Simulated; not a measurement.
## Liquid (Cs,K,Rb)(I,F) at 1300 K (108 atoms): a reference run and its variants

Density of this cell: 2.80 g/cm³. The cell holds 108 atoms: 22 Cs, 22 K, 10 Rb, 40 I and 14 F. Its edges and angles: a = 18.089 Å, b = 18.089 Å, c = 18.089 Å, α = 90.0°, β = 90.0°, γ = 90.0°. 108 atoms (22 Cs, 22 K, 10 Rb, 40 I, 14 F) placed at random at 2.8 g/cm³, melted at 1800 K for 10 ps at fixed volume with the Lennard-Jones and Coulomb ion parameters for SPC/E (Joung and Cheatham, J. Phys. Chem. B 112, 9020 (2008)), full charges. Snapshot at the end of a hold of 20 ps at 1300 K and fixed volume.

Geometry: as built.

Reference run: Kohn-Sham DFT, PBE, PAW (set soft_1), plane waves, cutoff 420 eV, Γ point, fermi-dirac smearing of 0.112 eV.

```
r.m.s. force component                           : 0.4161 eV/Å
pressure                                         : 0.666 GPa
gap (highest filled to lowest empty level) : 2.689 eV
SCF cycles                                       : 20
time                                             : 6.2 s on 1 × NVIDIA GB200 with 32 threads of Arm Neoverse V2, shared host
```

Variants, in no order:
A. functional LDA
B. functional HSE06
C. functional r2SCAN (500 eV)

**Question.** Rank the variants by how far their forces lie from the reference's, least first.

B, C, A.

```tsv
variant	Δ force, r.m.s. (meV/Å)	share of r.m.s. force (%)
B. functional HSE06	16.9	4.07
C. functional r2SCAN (500 eV)	41.0	9.87
A. functional LDA	94.7	22.8
```

[Logs are printed without paths, hosts, clocks, repeated set-up lines and the standing remarks that a program may print on its own settings, such as how far it seeks lower states.]

[Hosts, paths, dates, database ids (printed as entryN), source tags and the programs' standing remarks are cut or masked in the printed files.]
